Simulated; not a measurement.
System: MnV (Pm-3m), space group Pm-3m.

```cif
data_structure
_symmetry_space_group_name_H-M 'P 1'
_symmetry_Int_Tables_number 1
_cell_length_a 2.8373
_cell_length_b 2.8373
_cell_length_c 2.8373
_cell_angle_alpha 90.000
_cell_angle_beta 90.000
_cell_angle_gamma 90.000
_cell_volume 22.84
loop_
_atom_site_label
_atom_site_type_symbol
_atom_site_fract_x
_atom_site_fract_y
_atom_site_fract_z
_atom_site_occupancy
Mn1 Mn 0.00000 0.00000 0.00000 1
V2 V 0.50000 0.50000 0.50000 1
```

Computed with an electronic-structure code: DFT PBEsol, scalar-relativistic, plane waves, PAW; PAW set soft_1. Settings: cutoff 420 eV, 16×16×16 k-mesh, Methfessel-Paxton occupations, smearing width 0.2 eV, PAW set soft 1. This run has no spin polarisation, although Mn and V can carry a moment. With no gap, or one that is small against the smearing, the frequencies hang on the k mesh and the smearing, most of all near Kohn anomalies. The phonon runs are without spin polarisation, although Mn and V often carries a moment. The PAW files were made for PBE and serve the other functionals too.

Patterns of degenerate modes are one choice out of their space.

Q: Give the vibrational modes at Γ at this level of theory.

2 atoms give 6 modes, of which three are translations at zero and 3 are optical. In the optical mode the centre of mass rests, so V takes the share M(Mn)/(M(V) + M(Mn)) = 52 % of the kinetic energy. The highest mode in this list at Γ, 255.6 cm⁻¹, has its largest share on V (52 % of the kinetic energy).

Modes at Γ, with each element's share of the kinetic energy:

```csv
mode,frequency (cm⁻¹),symmetry,Mn %,V %
1,0.0,acoustic,52,48
2,0.0,acoustic,52,48
3,0.0,acoustic,52,48
4,255.6,T1u,48,52
5,255.6,T1u,48,52
6,255.6,T1u,48,52
```

Displacements in mode 4 (255.6 cm⁻¹), the largest set to 1:
```
Mn1  0.00  0.00 -0.93
V2   0.00  0.00  1.00
```

Cost of the run (DFPT phonons, PBEsol, MnV, 2 atoms, k-mesh 16×16×16, cutoff 420 eV): 16 s of wall time on 4 threads of Arm Neoverse V1, shared host.

[Logs are printed without paths, hosts, clocks, repeated set-up lines and the standing remarks that a program may print on its own settings, such as how far it seeks lower states.]

[Hosts, paths, dates, database ids (printed as entryN), source tags and the programs' standing remarks are cut or masked in the printed files.]
